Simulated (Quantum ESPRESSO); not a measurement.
# MnCO3: which magnetic order is lowest, part 2 of 3

Aim: find out which collinear order of MnCO3 costs least.

Quantum ESPRESSO 7.5; PBE with U = 4 eV on Mn d (ortho-atomic projectors); plane waves with GBRV 1.5 PBE potentials, no spin-orbit coupling.

So far, absolute magnetization (μB): step 2 (start 1: ferro ++) 10.0.

### Step 3. Start 2: antiferro +−

pw.in reads:

```
&CONTROL
  calculation = 'scf'
  prefix = 'pwscf'
  outdir = './tmp'
  pseudo_dir = './pseudo'
  disk_io = 'nowf'
/
&SYSTEM
  ibrav = 0
  celldm(1) = 8
  nat = 10
  ntyp = 4
  ecutwfc = 40
  ecutrho = 280
  nbnd = 50
  occupations = 'smearing'
  smearing = 'fd'
  degauss = 0.00367493
  nspin = 2
  starting_magnetization(1) = 0.3
  starting_magnetization(2) = -0.3
  starting_magnetization(3) = 0
  starting_magnetization(4) = 0
/
&ELECTRONS
  conv_thr = 2d-08
  electron_maxstep = 150
  mixing_beta = 0.3
/
ATOMIC_SPECIES
Mn1    54.9380 mn_pbe_v1.5.uspp.F.UPF
Mn2    54.9380 mn_pbe_v1.5.uspp.F.UPF
C      12.0110 c_pbe_v1.2.uspp.F.UPF
O      15.9990 o_pbe_v1.2.uspp.F.UPF
CELL_PARAMETERS alat
   0.5642953246049    0.3257960575594    1.2210413062477
  -0.5642953246049    0.3257960575594    1.2210413062477
   0.0000000000000   -0.6515921151189    1.2210413062477
ATOMIC_POSITIONS crystal
Mn1     0.9898762800    0.9898762800    0.9898762800
Mn2     0.4898762800    0.4898762800    0.4898762800
C       0.7403212100    0.7403212100    0.7403212100
C       0.2403212100    0.2403212100    0.2403212100
O       0.2410439500    0.5101445800    0.9694996900
O       0.9694996900    0.2410439500    0.5101445800
O       0.5101445800    0.9694996900    0.2410439500
O       0.4694996900    0.0101445800    0.7410439500
O       0.0101445800    0.7410439500    0.4694996900
O       0.7410439500    0.4694996900    0.0101445800
K_POINTS automatic
6 6 6 0 0 0
HUBBARD {ortho-atomic}
U Mn1-3d 4.0000
U Mn2-3d 4.0000
```

The run is started by

```bash
$ OMP_NUM_THREADS=1 mpirun -n 4 pw.x -nk 4 -in pw.in > pw.out
```

The log of the run:

```text
[banner, memory and clock lines left out]
Program PWSCF v.7.5 starts

     Message from routine setup:
     using ibrav=0 with symmetry is DISCOURAGED, use correct ibrav instead

     bravais-lattice index     =            0
     lattice parameter (alat)  =       8.0000  a.u.
     unit-cell volume          =     689.6105 (a.u.)^3
     number of atoms/cell      =           10
     number of atomic types    =            4
     number of electrons       =        74.00
     number of Kohn-Sham states=           50
     kinetic-energy cutoff     =      40.0000  Ry
     charge density cutoff     =     280.0000  Ry
     scf convergence threshold =      2.0E-08
     mixing beta               =       0.3000
     number of iterations used =            8  plain     mixing
     Exchange-correlation= SLA  PW   PBE  PBE
                           (   1   4   3   4   0   0   0)
     Hubbard projectors: ortho-atomic
     Hubbard parameters of DFT+U (Dudarev formulation) in eV:
     U(Mn1-3d) =  4.0000
     U(Mn2-3d) =  4.0000

     Internal variables: lda_plus_u =T, lda_plus_u_kind = 0

     Internal variables: orbital_resolved =F, hub_pot_fix =F, apply_U = F

     celldm(1)=   8.000000  celldm(2)=   0.000000  celldm(3)=   0.000000
     celldm(4)=   0.000000  celldm(5)=   0.000000  celldm(6)=   0.000000

     crystal axes: (cart. coord. in units of alat)
               a(1) = (   0.564295   0.325796   1.221041 )
               a(2) = (  -0.564295   0.325796   1.221041 )
               a(3) = (   0.000000  -0.651592   1.221041 )

     reciprocal axes: (cart. coord. in units 2 pi/alat)
               b(1) = (  0.886061  0.511567  0.272991 )
               b(2) = ( -0.886061  0.511567  0.272991 )
               b(3) = ( -0.000000 -1.023135  0.272991 )

     PseudoPot. # 1 for Mn read from file:
     mn_pbe_v1.5.uspp.F.UPF
     Pseudo is Ultrasoft + core correction, Zval = 15.0

     PseudoPot. # 2 for Mn read from file:
     mn_pbe_v1.5.uspp.F.UPF
     Pseudo is Ultrasoft + core correction, Zval = 15.0

     PseudoPot. # 3 for C  read from file:
     c_pbe_v1.2.uspp.F.UPF
     Pseudo is Ultrasoft + core correction, Zval =  4.0

     PseudoPot. # 4 for O  read from file:
     o_pbe_v1.2.uspp.F.UPF
     Pseudo is Ultrasoft + core correction, Zval =  6.0

     atomic species   valence    mass     pseudopotential
     Mn1              15.00    54.93800     Mn( 1.00)
     Mn2              15.00    54.93800     Mn( 1.00)
     C                 4.00    12.01100     C ( 1.00)
     O                 6.00    15.99900     O ( 1.00)

     Starting magnetic structure
     atomic species   magnetization
     Mn1             0.300
     Mn2            -0.300
     C               0.000
     O               0.000

      3 Sym. Ops. (no inversion) found

   Cartesian axes

     site n.     atom                  positions (alat units)
         1        Mn1    tau(   1) = (   0.0000000  -0.0000000   3.6260395  )
         2        Mn2    tau(   2) = (  -0.0000000  -0.0000000   1.7944775  )
         3        C      tau(   3) = (   0.0000000  -0.0000000   2.7118883  )
         4        C      tau(   4) = (   0.0000000  -0.0000000   0.8803264  )
         5        O      tau(   5) = (  -0.1518522  -0.3869841   2.1010314  )
         6        O      tau(   6) = (   0.4110642   0.0619842   2.1010314  )
         7        O      tau(   7) = (  -0.2592119   0.3249999   2.1010314  )
         8        O      tau(   8) = (   0.2592119  -0.3265922   1.4905107  )
         9        O      tau(   9) = (  -0.4124431  -0.0611880   1.4905107  )
        10        O      tau(  10) = (   0.1532312   0.3877802   1.4905107  )

     number of k points=    40  Fermi-Dirac smearing, width (Ry)=  0.0037
                       cart. coord. in units 2pi/alat
        k(    1) = (   0.0000000   0.0000000   0.0000000), wk =   0.0046296
        k(    2) = (  -0.0000000  -0.1705225   0.0454985), wk =   0.0277778
        k(    3) = (  -0.0000000  -0.3410450   0.0909970), wk =   0.0277778
        k(    4) = (   0.0000000   0.5115675  -0.1364955), wk =   0.0138889
        k(    5) = (  -0.1476768  -0.0852612   0.0909970), wk =   0.0277778
        [... 35 further k-points ...]

     Dense  grid:    54509 G-vectors     FFT dimensions: (  60,  60,  60)

     Smooth grid:    23535 G-vectors     FFT dimensions: (  45,  45,  45)

     Check: negative core charge=   -0.000031
     Generating pointlists ...
     new r_m :   0.2128 (alat units)  1.7028 (a.u.) for type    1
     new r_m :   0.2128 (alat units)  1.7028 (a.u.) for type    2
     new r_m :   0.1258 (alat units)  1.0068 (a.u.) for type    3
     new r_m :   0.1258 (alat units)  1.0068 (a.u.) for type    4

     Initial potential from superposition of free atoms

     starting charge      72.9997, renormalised to      74.0000

     STARTING HUBBARD OCCUPATIONS:

     =================== HUBBARD OCCUPATIONS ===================
     ------------------------ ATOM    1 ------------------------
     Tr[ns(  1)] (up, down, total) =   5.00000  0.00000  5.00000
     Atomic magnetic moment for atom   1 =   5.00000
     [... lines left out ...]
     ------------------------ ATOM    2 ------------------------
     Tr[ns(  2)] (up, down, total) =   0.00000  5.00000  5.00000
     Atomic magnetic moment for atom   2 =  -5.00000
     [... lines left out ...]
     Number of occupied Hubbard levels =   10.0000

     Atomic wfc used for Hubbard projectors are orthogonalized

     Starting wfcs are   58 randomized atomic wfcs

     Self-consistent Calculation

     iteration #  1     ecut=    40.00 Ry     beta= 0.30
     Davidson diagonalization with overlap
     ethr =  1.00E-02,  avg # of iterations =  3.0

     =================== HUBBARD OCCUPATIONS ===================
     ------------------------ ATOM    1 ------------------------
     Tr[ns(  1)] (up, down, total) =   4.95821  0.13075  5.08895
     Atomic magnetic moment for atom   1 =   4.82746
     [... lines left out ...]
     ------------------------ ATOM    2 ------------------------
     Tr[ns(  2)] (up, down, total) =   0.13074  4.95822  5.08896
     Atomic magnetic moment for atom   2 =  -4.82747
     [... lines left out ...]
     Number of occupied Hubbard levels =   10.1779

     total energy              =    -639.09513595 Ry
     estimated scf accuracy    <       1.29569240 Ry

     total magnetization       =    -0.00 Bohr mag/cell
     absolute magnetization    =     9.75 Bohr mag/cell

     iteration #  2     ecut=    40.00 Ry     beta= 0.30
     Davidson diagonalization with overlap
     ethr =  1.75E-03,  avg # of iterations =  2.0

     total energy              =    -639.26964018 Ry
     estimated scf accuracy    <       0.11037972 Ry

     total magnetization       =     0.00 Bohr mag/cell
     absolute magnetization    =     9.71 Bohr mag/cell

     [... further iterations left out ...]

     iteration # 10     ecut=    40.00 Ry     beta= 0.30
     Davidson diagonalization with overlap
     ethr =  8.70E-10,  avg # of iterations =  2.0

     negative rho (up, down):  4.565E-04 4.565E-04

     total energy              =    -639.29067195 Ry
     estimated scf accuracy    <       0.00000009 Ry

     total magnetization       =     0.00 Bohr mag/cell
     absolute magnetization    =     9.73 Bohr mag/cell

     iteration # 11     ecut=    40.00 Ry     beta= 0.30
     Davidson diagonalization with overlap
     ethr =  1.25E-10,  avg # of iterations =  2.0

     negative rho (up, down):  4.561E-04 4.561E-04

     Magnetic moment per site  (integrated on atomic sphere of radius R)
     atom   1 (R=0.213)  charge= 12.4804  magn=  4.2760
     atom   2 (R=0.213)  charge= 12.4804  magn= -4.2760
     atom   3 (R=0.126)  charge=  1.3096  magn=  0.0001
     atom   4 (R=0.126)  charge=  1.3096  magn= -0.0001
     atom   5 (R=0.126)  charge=  3.3370  magn=  0.0001
     atom   6 (R=0.126)  charge=  3.3370  magn=  0.0001
     atom   7 (R=0.126)  charge=  3.3370  magn=  0.0001
     atom   8 (R=0.126)  charge=  3.3370  magn= -0.0001
     atom   9 (R=0.126)  charge=  3.3370  magn= -0.0001
     atom  10 (R=0.126)  charge=  3.3370  magn= -0.0001

     End of self-consistent calculation

     =================== HUBBARD OCCUPATIONS ===================
     ------------------------ ATOM    1 ------------------------
     Tr[ns(  1)] (up, down, total) =   4.97591  0.21367  5.18958
     Atomic magnetic moment for atom   1 =   4.76223
     [... lines left out ...]
     ------------------------ ATOM    2 ------------------------
     Tr[ns(  2)] (up, down, total) =   0.21367  4.97591  5.18958
     Atomic magnetic moment for atom   2 =  -4.76223
     [... lines left out ...]
     Number of occupied Hubbard levels =   10.3792

     [... lines left out ...]
     the Fermi energy is     9.2266 ev

!    total energy              =    -639.29067216 Ry
     estimated scf accuracy    <       0.00000001 Ry
     smearing contrib. (-TS)   =       0.00000000 Ry
     internal energy E=F+TS    =    -639.29067216 Ry

     The total energy is F=E-TS. E is the sum of the following terms:
     one-electron contribution =    -326.21816005 Ry
     hartree contribution      =     199.03981127 Ry
     xc contribution           =    -104.97752600 Ry
     ewald contribution        =    -407.20049276 Ry
     Hubbard energy            =       0.06569537 Ry

     total magnetization       =     0.00 Bohr mag/cell
     absolute magnetization    =     9.73 Bohr mag/cell

     convergence has been achieved in  11 iterations
```

The job ended after 51 s (4 MPI ranks of AMD EPYC 9R14 (Zen 4), shared host; peak memory 0.87 GiB).

Spin moment in the atom's sphere by atom:

```csv
atom,spin moment in the atom's sphere (μB)
Mn1,4.28
Mn2,-4.28
C3,0.00
C4,0.00
O5,0.00
O6,0.00
O7,0.00
O8,0.00
O9,0.00
O10,0.00
```

Numbers from this step:

* smearing term TS: 0 eV
* magnetization: 0 μB
* absolute magnetization: 9.734 μB
* final state: antiferromagnetic

### Step 4. Run 3 (no spin polarisation)

pw.in: that of step 3 with these lines changed.

```diff
@@ -11,3 +11,3 @@
   nat = 10
-  ntyp = 4
+  ntyp = 3
   ecutwfc = 40
@@ -18,7 +18,2 @@
   degauss = 0.00367493
-  nspin = 2
-  starting_magnetization(1) = 0.3
-  starting_magnetization(2) = -0.3
-  starting_magnetization(3) = 0
-  starting_magnetization(4) = 0
 /
@@ -30,4 +25,3 @@
 ATOMIC_SPECIES
-Mn1    54.9380 mn_pbe_v1.5.uspp.F.UPF
-Mn2    54.9380 mn_pbe_v1.5.uspp.F.UPF
+Mn     54.9380 mn_pbe_v1.5.uspp.F.UPF
 C      12.0110 c_pbe_v1.2.uspp.F.UPF
@@ -39,4 +33,4 @@
 ATOMIC_POSITIONS crystal
-Mn1     0.9898762800    0.9898762800    0.9898762800
-Mn2     0.4898762800    0.4898762800    0.4898762800
+Mn      0.9898762800    0.9898762800    0.9898762800
+Mn      0.4898762800    0.4898762800    0.4898762800
 C       0.7403212100    0.7403212100    0.7403212100
@@ -52,3 +46,2 @@
 HUBBARD {ortho-atomic}
-U Mn1-3d 4.0000
-U Mn2-3d 4.0000
+U Mn-3d 4.0000
```

The log of the run:

```text
     [... lines left out ...]
Program PWSCF v.7.5 starts
     [... lines left out ...]
     number of atoms/cell      =           10
     [... lines left out ...]
     number of electrons       =        74.00
     number of Kohn-Sham states=           50
     kinetic-energy cutoff     =      40.0000  Ry
     charge density cutoff     =     280.0000  Ry
     scf convergence threshold =      2.0E-08
     [... lines left out ...]
      6 Sym. Ops. (no inversion) found ( 3 have fractional translation)
     [... lines left out ...]
     number of k points=    32  Fermi-Dirac smearing, width (Ry)=  0.0037
     [... lines left out ...]
     iteration # 15     ecut=    40.00 Ry     beta= 0.30
     [... lines left out ...]
     Tr[ns(  1)] =   5.49123
     [... lines left out ...]
     Tr[ns(  2)] =   5.49123
     [... lines left out ...]
     the Fermi energy is     8.0482 ev
!    total energy              =    -638.65625511 Ry
     estimated scf accuracy    <          5.9E-09 Ry
     smearing contrib. (-TS)   =      -0.00737281 Ry
     [... lines left out ...]
     convergence has been achieved in  15 iterations
```

It took 28 s on 4 MPI ranks; peak memory 0.56 GiB.

Numbers from this step:

```
smearing term TS : 0.1003 eV
final state      : non-magnetic (no spin polarisation)
```

[end of part 2 of 3]

[Logs and program files are shortened in this print: banners, set-up blocks, solver, clock and traceback lines can be left out without a mark of their own.]

[Logs are printed without paths, hosts, clocks, repeated set-up lines and the standing remarks that a program may print on its own settings, such as how far it seeks lower states.]

[Hosts, paths, dates, database ids (printed as entryN), source tags and the programs' standing remarks are cut or masked in the printed files.]

[Where a cell is said to come from a database of computed structures, the database is the Materials Project.]
